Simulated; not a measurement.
**AlCl3 (C2/m): V_Cl (site 2), q = 0**

Aim: the structure, spin and electronic states of V_Cl (site 2) in AlCl3 (C2/m) with charge 0. The model is a cell of 64 host atoms with 1 Cl taken out.

Method: plane-wave PAW DFT, PBEsol; relaxation and single points of a defect supercell.

## (1) Set-up

The cell holds 63 atoms: 16 Al and 47 Cl. Cell: a = 11.866 Å, b = 11.866 Å, c = 13.156 Å, α = 98.3°, β = 98.3°, γ = 120.0°. It derives from AlCl3 (space group C2/m). Nearest the centre at fractional (0.537, 0.716, 0.395): Al25 at 2.32 Å, Al57 at 2.32 Å, Cl32 at 3.14 Å, Cl3 at 3.30 Å, Cl19 at 3.30 Å, Cl39 at 3.30 Å, Cl23 at 3.30 Å, Cl60 at 3.41 Å.

Structure file:

```xyz
63
Lattice="5.9337 -10.2762 0.0036 5.9337 10.2762 0.0036 -3.8118 0.0000 12.5918" Properties=species:S:1:pos:R:3 pbc="T T T"
Al    2.9668   -3.4258    0.0018
Al    2.9668    3.4258    0.0018
Cl    3.1946    0.0000    4.9697
Cl    0.8331    0.0000    1.3297
Cl    4.0320    1.8462    1.3305
Cl   -0.0043    1.8462    4.9689
Cl   -0.0043   -1.8462    4.9689
Cl    4.0320   -1.8462    1.3305
Al    1.0609   -3.4258    6.2977
Al    1.0609    3.4258    6.2977
Cl    1.2887    0.0000   11.2656
Cl   -1.0728    0.0000    7.6256
Cl    2.1261    1.8462    7.6264
Cl   -1.9102    1.8462   11.2648
Cl   -1.9102   -1.8462   11.2648
Cl    2.1261   -1.8462    7.6264
Al    5.9337    1.7124    0.0036
Al    5.9337    8.5639    0.0036
Cl    6.1615    5.1381    4.9715
Cl    3.7999    5.1381    1.3315
Cl    6.9989    6.9843    1.3323
Cl    2.9626    6.9843    4.9707
Cl    2.9626    3.2919    4.9707
Cl    6.9989    3.2919    1.3323
Al    4.0278    1.7124    6.2994
Al    4.0278    8.5639    6.2994
Cl    4.2556    5.1381   11.2674
Cl    1.8940    5.1381    7.6274
Cl    5.0929    6.9843    7.6282
Cl    1.0567    6.9843   11.2666
Cl    1.0567    3.2919   11.2666
Cl    5.0929    3.2919    7.6282
Al    5.9337   -8.5639    0.0036
Al    5.9337   -1.7124    0.0036
Cl    6.1615   -5.1381    4.9715
Cl    3.7999   -5.1381    1.3315
Cl    6.9989   -3.2919    1.3323
Cl    2.9626   -3.2919    4.9707
Cl    2.9626   -6.9843    4.9707
Cl    6.9989   -6.9843    1.3323
Al    4.0278   -8.5639    6.2994
Al    4.0278   -1.7124    6.2994
Cl    4.2556   -5.1381   11.2674
Cl    1.8940   -5.1381    7.6274
Cl    5.0929   -3.2919    7.6282
Cl    1.0567   -3.2919   11.2666
Cl    1.0567   -6.9843   11.2666
Cl    5.0929   -6.9843    7.6282
Al    8.9005   -3.4258    0.0053
Al    8.9005    3.4258    0.0053
Cl    9.1283    0.0000    4.9733
Cl    6.7668    0.0000    1.3333
Cl    9.9657    1.8462    1.3341
Cl    5.9294   -1.8462    4.9725
Cl    9.9657   -1.8462    1.3341
Al    6.9946   -3.4258    6.3012
Al    6.9946    3.4258    6.3012
Cl    7.2224    0.0000   11.2692
Cl    4.8609    0.0000    7.6291
Cl    8.0598    1.8462    7.6299
Cl    4.0235    1.8462   11.2683
Cl    4.0235   -1.8462   11.2683
Cl    8.0598   -1.8462    7.6299
```

Screening for the image-charge correction: ε∞ = (3.40, 3.40, 3.03), ε0 = (6.45, 6.46, 3.66), computed on the host (DFPT, PBEsol, on the LDA cell), and a cell off the functional's own equilibrium shifts the ionic part.

The cell's shortest repeat is 11.9 Å.

The total moment is held at 1 μB.

## (2) Geometry, PBEsol

Each atom starts 0.08 Å or so off its site in a random direction. Forces are taken at the zone centre alone. The electron count is odd, so at least one spin is unpaired; this run locks the moment at 1 μB.

Input file q0_M1.relax_smeared/input.yaml:

```yaml
crystal:
  lattice:
    - [2.96683035, -5.13811843, 0.00177509]
    - [2.96683035, 5.13811843, 0.00177509]
    - [-1.9059097, 0.0, 6.29588]
  atoms:
    - { symbol: Al, position: [0.83336726, 0.16663274, 0.0] }
    - { symbol: Al, position: [0.16663274, 0.83336726, 0.0] }
    - { symbol: Cl, position: [0.79179329, 0.79179329, 0.78891446] }
    - { symbol: Cl, position: [0.20820671, 0.20820671, 0.21108554] }
    - { symbol: Cl, position: [0.56760652, 0.92691554, 0.21090902] }
    - { symbol: Cl, position: [0.07308446, 0.43239348, 0.78909098] }
    - { symbol: Cl, position: [0.43239348, 0.07308446, 0.78909098] }
    - { symbol: Cl, position: [0.92691554, 0.56760652, 0.21090902] }
  supercell: [2, 2, 2]
  defects: [{ vacancy: 53 }]
basis:
  ecutwfc: 420
  xc_grid: 2
hamiltonian:
  xc: pbesol
kpoints:
  mp_grid: { grid: [1, 1, 1] }
magnetization:
  spin_polarized: true
  initial_magnetization: 1
  spin_locking: { lock_magnetization: hard }
scf:
  occupations: { method: fermi_dirac, width: 0.01 }
  max_iter: 80
output:
  forces: true
  charged_corrections: { epsilon: [3.4, 3.4, 3.03], static_epsilon: [6.45, 6.46, 3.66] }
relax:
  f_tol: 0.01
  max_steps: 80
  random_displacement: { amplitude: 0.08, seed: 7 }
checkpoint:
  write: "../q0_M1.relax_smeared.run"
  compress: false
  write_wavefunctions: true
  write_every: 100000
```

On the command line:

```sh
dft run input.yaml --threads 4 --pin off --max-ram 7536MiB --backend cpu --events-out ev --progress --plain --runs-dir out
```

Numbers of over 12 decimals in the logs are rounded to 6 here.

The program printed:

```text
[... repeated set-up lines and file paths are left out, and long positions are rounded to six places ...]
Engine: dft, x86_64-unknown-linux-gnu
Pseudopotentials: kind: paw
Pseudopotential: Al, paw, valence charge 3, recommended cutoff 420 eV (normal), Al.paw
Pseudopotential: Cl, paw, valence charge 7, recommended cutoff 420 eV (normal), Cl.paw
Functional definition: PBEsol
  exchange = pbesol_x
  correlation = pbesol_c
Crystal: 63 atoms, lattice volume = 1535.861 Å³
Basis set: ecut = 420 eV, 30011 PW (Γ), exchange–correlation on 160×160×180 points (8 copies of the dense FFT grid, shifted against one another)
Bands: 252, of which v1, the nominal top of the filled ones, is band 189 counted from 1 (188 counted from 0)
Symmetry: 1 space group operations
k-points: 1
Non-local potential: Al, projectors of the file, l = 0: 2, l = 1: 2, l = 2: 1
Non-local potential: Cl, projectors of the file, l = 0: 2, l = 1: 2, l = 2: 2
PAW form: soft (Blöchl's): semilocal exchange-correlation on the pseudo side does not see the compensation charge
PAW frozen core: Al, regenerated for the run's functional, and the local potential with it (the file was generated under x = pbe(κ = 0.804, μ = 0.219515), c = pbe(β = 0.066725))
PAW frozen core: Cl, regenerated for the run's functional, and the local potential with it (the file was generated under x = pbe(κ = 0.804, μ = 0.219515), c = pbe(β = 0.066725))
PAW one-centre angular grid: Al, 110 points (default); XC on 64 Gauss nodes
PAW one-centre angular grid: Cl, 110 points (default); XC on 64 Gauss nodes
Starting moments: Σ|m| = 1 μB on 63 of 63 sites
Initial wavefunctions: pseudopotential atomic-orbital guess
Functional: x = pbesol(κ = 0.804, μ = 0.123457), c = pbesol(β = 0.046)
SCF iter   1: F=—  HF=-58348.940066 eV  |F-HF|=—  |Δ(HF+E_count)|=         —  Δρ=1.49e-2 (↑1.47e-2 ↓1.49e-2)  dr2=1.91e1  dr2_m=6.63e-2  M=1.000 μB ∫|m|=1.017 μB  β_m=0.30  ethr=3.10e-3  ⟨swp⟩=7.0  Hψ=2306  notcnv=0  defer=88
preconditioner: auto → Resta (q_TF=auto, 2.159 Å⁻¹)  ε∞=3.1  [insulator: Δε(μ)=1.397 eV  Ē_g=12.596 eV  σ=0.010 eV  W_gap=1.00  n_scr=258 (ndim 8)  ℏωp=18.4 eV  f_vac=0.079  D(μ)=0.00/eV (n_scr^D=0)  ε∞_Penn≈3.1]
spin=Collinear: Resta preconditioning applied to the charge; magnetization (m = ρ↑ − ρ↓) channel mixes plain (no charge-response kernel on spin).
SCF iter   2: F=—  HF=-58345.598375 eV  |F-HF|=—  |Δ(HF+E_count)|=    3.34e0  Δρ=1.00e-2 (↑9.82e-3 ↓1.00e-2)  dr2=7.63e0  dr2_m=3.56e-2  M=1.000 μB ∫|m|=1.093 μB  β_m=0.56  ethr=3.10e-3  ⟨swp⟩=2.5  Hψ=717  notcnv=0  defer=94
SCF iter   3: F=—  HF=-58343.538255 eV  |F-HF|=—  |Δ(HF+E_count)|=    2.06e0  Δρ=2.11e-3 (↑2.11e-3 ↓2.10e-3)  dr2=2.07e-1  dr2_m=1.65e-3  M=1.000 μB ∫|m|=1.051 μB  β_m=0.78  ethr=2.02e-3  ⟨swp⟩=2.5  Hψ=690  notcnv=0  defer=113
SCF iter   4: F=—  HF=-58343.556591 eV  |F-HF|=—  |Δ(HF+E_count)|=   1.83e-2  Δρ=4.41e-4 (↑4.03e-4 ↓4.41e-4)  dr2=1.99e-2  dr2_m=2.19e-5  M=1.000 μB ∫|m|=1.046 μB  β_m=0.77  ethr=5.48e-5  ⟨swp⟩=3.5  Hψ=779  notcnv=0  defer=113
SCF iter   5: F=—  HF=-58343.556287 eV  |F-HF|=—  |Δ(HF+E_count)|=   3.04e-4  Δρ=1.11e-4 (↑1.11e-4 ↓1.11e-4)  dr2=1.22e-3  dr2_m=4.47e-6  M=1.000 μB ∫|m|=1.041 μB  β_m=0.86  ethr=5.29e-6  ⟨swp⟩=2.0  Hψ=687  notcnv=0  defer=113
SCF iter   6: F=—  HF=-58343.559394 eV  |F-HF|=—  |Δ(HF+E_count)|=   3.11e-3  Δρ=3.68e-5 (↑3.68e-5 ↓3.59e-5)  dr2=1.40e-4  dr2_m=4.56e-7  M=1.000 μB ∫|m|=1.039 μB  β_m=0.93  ethr=3.22e-7  ⟨swp⟩=2.0  Hψ=762  notcnv=0  defer=113
SCF iter   7: F=—  HF=-58343.559729 eV  |F-HF|=—  |Δ(HF+E_count)|=   3.35e-4  Δρ=1.21e-5 (↑1.21e-5 ↓1.20e-5)  dr2=1.89e-5  dr2_m=1.48e-8  M=1.000 μB ∫|m|=1.039 μB  β_m=0.87  ethr=3.72e-8  ⟨swp⟩=2.5  Hψ=770  notcnv=0  defer=113
SCF iter   8: F=-58343.559737 eV  HF=-58343.559736 eV  |F-HF|=1.23e-6  |Δ(HF+E_count)|=   7.56e-6  Δρ=3.80e-6 (↑3.58e-6 ↓3.80e-6)  dr2=1.48e-6  dr2_m=5.84e-9  M=1.000 μB ∫|m|=1.039 μB  ethr=6.63e-10  ⟨swp⟩=2.0  Hψ=1664  notcnv=0
SCF 1 converged in 8 iterations: F = -58343.559737 eV  dr2 = 1.48e-6
  greatest PAW one-centre occupation: 0.911 electrons in one spin orbital (limit 2), on the Cl atom at site 31 (counted from 0), in its partial waves of l = 0
relax step   1: F+E_penalty+E_count = -58343.55973745 eV  Δ(F+E_penalty+E_count) = +0.000e0 eV  max|allowed force component| = 1.486e0 eV/Å  Δτ_max = 0.0000 Å  (8 SCF iters, dr2 threshold 2.50e-6 eV, accepted)
[... the SCF cycles and remarks between the steps are left out from here to the last step ...]
relax step   2: F+E_penalty+E_count = -58344.61871690 eV  Δ(F+E_penalty+E_count) = -1.059e0 eV  max|allowed force component| = 9.083e-1 eV/Å  Δτ_max = 0.1575 Å  (6 SCF iters, dr2 threshold 1.00e-4 eV, accepted)
relax step   3: F+E_penalty+E_count = -58345.24838656 eV  Δ(F+E_penalty+E_count) = -6.297e-1 eV  max|allowed force component| = 7.321e-2 eV/Å  Δτ_max = 0.1579 Å  (6 SCF iters, dr2 threshold 5.16e-5 eV, accepted)
relax step   4: F+E_penalty+E_count = -58345.25093623 eV  Δ(F+E_penalty+E_count) = -2.550e-3 eV  max|allowed force component| = 1.210e-1 eV/Å  Δτ_max = 0.0754 Å  (7 SCF iters, dr2 threshold 3.35e-7 eV, accepted)
relax step   5: F+E_penalty+E_count = -58345.25534524 eV  Δ(F+E_penalty+E_count) = -4.409e-3 eV  max|allowed force component| = 1.875e-2 eV/Å  Δτ_max = 0.0367 Å  (6 SCF iters, dr2 threshold 9.15e-7 eV, accepted)
SCF iter   1: F=—  HF=-58345.254505 eV  |F-HF|=—  |Δ(HF+E_count)|=         —  Δρ=8.82e-5 (↑8.56e-5 ↓8.82e-5)  dr2=2.98e-4  dr2_m=5.20e-6  M=1.000 μB ∫|m|=1.039 μB  β_m=0.30  ethr=7.18e-7  ⟨swp⟩=5.0  Hψ=1220  notcnv=0  defer=114
SCF iter   2: F=—  HF=-58345.254519 eV  |F-HF|=—  |Δ(HF+E_count)|=   1.34e-5  Δρ=6.23e-5 (↑6.04e-5 ↓6.23e-5)  dr2=1.42e-4  dr2_m=2.90e-6  M=1.000 μB ∫|m|=1.039 μB  β_m=0.63  ethr=7.89e-8  ⟨swp⟩=1.5  Hψ=581  notcnv=0  defer=114
SCF iter   3: F=—  HF=-58345.254484 eV  |F-HF|=—  |Δ(HF+E_count)|=   3.47e-5  Δρ=7.29e-6 (↑7.16e-6 ↓7.29e-6)  dr2=2.84e-6  dr2_m=8.19e-8  M=1.000 μB ∫|m|=1.039 μB  β_m=0.70  ethr=3.78e-8  ⟨swp⟩=2.0  Hψ=672  notcnv=0  defer=114
SCF iter   4: F=—  HF=-58345.255516 eV  |F-HF|=—  |Δ(HF+E_count)|=   1.03e-3  Δρ=2.00e-6 (↑2.00e-6 ↓1.98e-6)  dr2=2.57e-7  dr2_m=4.50e-9  M=1.000 μB ∫|m|=1.039 μB  β_m=0.84  ethr=7.54e-10  ⟨swp⟩=2.5  Hψ=754  notcnv=0  defer=114
SCF iter   5: F=-58345.255517 eV  HF=-58345.255516 eV  |F-HF|=9.76e-9  |Δ(HF+E_count)|=   8.66e-8  Δρ=4.43e-7 (↑4.43e-7 ↓4.38e-7)  dr2=2.40e-8  dr2_m=1.16e-10  M=1.000 μB ∫|m|=1.039 μB  ethr=2.65e-11  ⟨swp⟩=4.0  Hψ=1307  notcnv=0
SCF 6 converged in 5 iterations: F = -58345.255517 eV  dr2 = 2.40e-8
relax step   6: F+E_penalty+E_count = -58345.25551651 eV  Δ(F+E_penalty+E_count) = -1.713e-4 eV  max|allowed force component| = 9.300e-3 eV/Å  Δτ_max = 0.0103 Å  (5 SCF iters, accepted)
NSCF: frozen V_eff on 1 k-points
the band table was solved once a step of the walk had ended and its energy, with any forces and stress, was formed, with the checks that follow a solve (2540 applications of the Hamiltonian). They found nothing against the state; [...]
SCF converged after 5 iterations
Magnetization: 1.0000 μB (189.0000 up, 188.0000 down)
Absolute magnetization: 1.0406 μB (∫|ρ↑−ρ↓|, with the PAW one-centre terms)
Spin contamination: 0.0021 ħ² per cell (⟨S²⟩ above its minimum at these occupations)
Per-site moments (μB) at R_I (Å): [(0.000157344, 0.957910), (5.2950583515199104e-5, 0.957841), (0.016574, 0.955897), [... 60 left out ...]
Free energy (F): -58345.255517 eV
Harris-Foulkes:  -58345.255516 eV  (|F-HF|=9.76e-9)
Internal energy: -58345.255517 eV  (E = F + TS)
E sigma→0 (E₀):  -58345.255517 eV
Fermi energy:    4.596944 (↑ 5.011458, ↓ 3.145920) eV
--- Per-component energies (eV) ---
  E_band       = -1389.261435
  E_kinetic    = 7973.928894
  E_local      = -14390.707681  (includes V_loc(G=0)·N_el)
  E_nonlocal   = 1504.598246
  E_hartree    = 4814.088729
  E_xc         = -5618.537778
  E_vxc        = -6182.318038  (∫ρ·V_xc dr)
  E_paw        = -37432.739641  (= ΣΔE_a)
  E_vpaw       = 77.055773  (= ΣTr[D̂ρ^β])
  E_aug_tail   = 0.004384  (compensation charges beyond the density's cutoff)
  E_ewald      = -15199.883203
  E_core_change = 3.992534  (= ΣΔE_core)
  E_smearing   = -0.000000  (= −TS)
  E_closure    = -0.000000  (closes the sum)
  Σ components = -58345.255517   (vs F -58345.255517, Δ=0.00e0)
--- Forces (eV/Å), atoms counted from 1 ---
  atom   1  Al    -0.00057706    -0.00053611     0.00129442
  atom   2  Al    -0.00005376    -0.00034573     0.00161189
  atom   3  Cl    -0.00444654    -0.00855389    -0.00251447
  [... 15 atoms left out ...]
  atom  19  Cl    -0.00146083     0.00368463     0.00066226
  [... 3 atoms left out ...]
  atom  23  Cl    -0.00088124     0.00247882     0.00112626
  [... 1 atom left out ...]
  atom  25  Al     0.00692312     0.00483898    -0.00079284
  [... 6 atoms left out ...]
  atom  32  Cl    -0.00125424    -0.00053380     0.00183609
  [... 6 atoms left out ...]
  atom  39  Cl     0.00929988    -0.00037974    -0.00237492
  [... 14 atoms left out ...]
  atom  54  Cl     0.00025462     0.00289114     0.00065304
  [... 2 atoms left out ...]
  atom  57  Al    -0.00721699    -0.00411401    -0.00228953
  [... 1 atom left out ...]
  atom  59  Cl    -0.00113108    -0.00058601     0.00246570
  atom  60  Cl     0.00230685    -0.00019983     0.00331194
  [... 3 atoms left out ...]
  max |Σ_I F_I| component: 1.02e-4 eV/Å
--- Band table (eV) ---
  k-point 0 ↑: bands = ["-13.5380", "-13.4732", "-13.1050", "-13.1048", [... 244 left out ...] "10.1802", "10.2280", "10.2392", "10.2721"]
  k-point 0 ↓: bands = ["-13.5370", "-13.4665", "-13.1039", "-13.1021", [... 244 left out ...] "10.1901", "10.2401", "10.2532", "10.2852"]
--- Relaxed structure (6 steps of the walk, 6 accepted, 0 SCFs on fresh bases) ---
  F+E_penalty+E_count = -58345.25551651 eV   max|allowed force component| = 9.300e-3 eV/Å
  atoms:
    - { symbol: Al, position: [0.418320, 0.083451, 0.000147] }
    - { symbol: Al, position: [0.084880, 0.416803, -6.320794045507583e-5] }
    - { symbol: Cl, position: [0.407601, 0.416899, 0.391064] }
    [... 15 atoms left out ...]
    - { symbol: Cl, position: [0.393800, 0.890480, 0.396628] }
    [... 3 atoms left out ...]
    - { symbol: Cl, position: [0.220250, 0.543608, 0.396785] }
    [... 1 atom left out ...]
    - { symbol: Al, position: [0.421366, 0.596426, 0.507282] }
    [... 6 atoms left out ...]
    - { symbol: Cl, position: [0.461471, 0.789331, 0.622356] }
    [... 6 atoms left out ...]
    - { symbol: Cl, position: [0.706012, 0.013820, 0.391287] }
    [... 14 atoms left out ...]
    - { symbol: Cl, position: [0.720857, 0.539996, 0.393275] }
    [... 2 atoms left out ...]
    - { symbol: Al, position: [0.577329, 0.908484, 0.507324] }
    [... 1 atom left out ...]
    - { symbol: Cl, position: [0.609697, 0.611402, 0.606055] }
    - { symbol: Cl, position: [0.782274, 0.956443, 0.605840] }
    [... 3 atoms left out ...]
```

Wall time 52 s (4 threads of Intel Xeon Platinum 8488C (Sapphire Rapids), shared host); peak memory 2.4 GiB.

The steps of the relaxation:

| step | energy less that of the first step (eV) | largest force component (eV/Å) |
| --- | --- | --- |
| 1 | 0.0000 | 1.4856 |
| 2 | -1.0590 | 0.9083 |
| 3 | -1.6886 | 0.0732 |
| 4 | -1.6912 | 0.1210 |
| 5 | -1.6956 | 0.0187 |
| 6 | -1.6958 | 0.0093 |

The atoms that moved most (Å, from the sites as typed, ahead of the random displacement, the mean shift of all atoms taken out):

| atom | dx | dy | dz | length |
| --- | --- | --- | --- | --- |
| Cl32 | -0.050 | 0.087 | 0.215 | 0.237 |
| Cl3 | 0.200 | 0.105 | -0.041 | 0.230 |
| Cl39 | -0.190 | -0.119 | -0.039 | 0.227 |
| Al57 | -0.119 | -0.013 | 0.094 | 0.152 |
| Al25 | 0.071 | 0.096 | 0.094 | 0.152 |
| Cl16 | 0.027 | 0.049 | -0.061 | 0.083 |
| Cl48 | -0.056 | 0.000 | -0.061 | 0.083 |
| Cl60 | -0.059 | -0.047 | 0.007 | 0.075 |

The largest force component ends at 0.0093 eV/Å, within the tolerance of 0.01 eV/Å. The energy fell by 1.70 eV, counted from the randomly displaced start.

Neighbours of the ideal centre at the end:

| atom | distance (Å) |
| --- | --- |
| Al25 | 2.311 |
| Al57 | 2.313 |
| Cl3 | 3.075 |
| Cl39 | 3.080 |
| Cl23 | 3.263 |
| Cl19 | 3.263 |
| Cl32 | 3.365 |
| Cl60 | 3.378 |
| Cl59 | 3.380 |

[end of part 1 of 2]

[Logs are printed without paths, hosts, clocks, repeated set-up lines and the standing remarks that a program may print on its own settings, such as how far it seeks lower states.]

[Hosts, paths, dates, database ids (printed as entryN), source tags and the programs' standing remarks are cut or masked in the printed files.]

[A defect's name tells the site on which it was built; relaxed atoms can leave that site.]

[For some hosts the program warned that the k-mesh of the response run may be too coarse for force constants and the static dielectric constant; such warnings are not shown here.]
